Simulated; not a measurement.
# InAs (F-43m): energy less the reference against strain, fitted and tested on a withheld row

The database entry behind the starting cell differs from later determinations by our own check (about 0.4 % short), so it need not match the best structure at ambient conditions.

System: InAs (F-43m), 1 As and 1 In in the cell. From the study “InAs (F-43m) under biaxial strain in the (111) plane”.

Method: DFT PBEsol, scalar-relativistic, plane waves, PAW; PAW set soft_1. Settings shared by all rows: cutoff 420 eV, 12×12×12 k-mesh, Gaussian occupations. The PAW files were made for PBE; the program adapts parts of them to the functional of the run, but their partial waves stay those of PBE, an approximation that was not tested in this session. Only the zone centre was solved, so an instability at another wavevector cannot show here. The k mesh is shifted off Γ, so the gap on the mesh misses a band edge that lies there. The shift also lowers the symmetry that the program can use, which splits degenerate modes slightly; labels are left out.

Stress is positive in compression; energies are extrapolated to zero smearing, and E0 is that at rest; the edges not held and the atoms are relaxed in each cell; all runs use 12×12×12 k points and Gaussian smearing of 0.015 eV.

Results; the value marked ? is withheld:

```tsv
strain (%)	energy less the reference (meV/atom)
-4	34.99
-3	19.39
-2	8.50
-1	2.10
0	0.00
1	1.96
2	7.76
3	17.14
4	?
```

Fit the rows given and predict the energy less the reference at strain = 4 %.

**Law.** Counted from rest, the energy starts with the square of the strain, and a cubic term holds the first anharmonic part. In symbols, E = c2 x² + c3 x³, x in %, with energy less the reference in meV/atom.

**Fit.** Least squares on 7 rows gives c2 = 2.0269 and c3 = -0.040572.

```tsv
strain (%)	computed	fit	computed − fit
-4	34.99	35.027	-0.037
-3	19.39	19.338	0.052
-2	8.50	8.432	0.068
-1	2.10	2.067	0.033
1	1.96	1.986	-0.026
2	7.76	7.783	-0.023
3	17.14	17.147	-0.007
```

The cubic term is negative, so stretching costs less than compression of the same size.

**Prediction.** At strain = 4 % the law predicts 29.834 meV/atom. The computed value is 29.86 meV/atom, 0.026 above the prediction. The row lies beyond the fitted rows, so this is an extrapolation. The miss is smaller than the rms residual of the fit, 0.040.

Measured cost of this study's runs, whether or not they are used above (PBEsol, InAs, 2 atoms, k-mesh 12×12×12, cutoff 420 eV), all on 4 threads of Arm Neoverse N1, shared host:

| run | runs | wall time |
| --- | --- | --- |
| cell relaxation | 10 | 13 to 47 s each |
| DFPT phonons | 9 | 64 to 75 s each |

[Logs are printed without paths, hosts, clocks, repeated set-up lines and the standing remarks that a program may print on its own settings, such as how far it seeks lower states.]

[Hosts, paths, dates, database ids (printed as entryN), source tags and the programs' standing remarks are cut or masked in the printed files.]
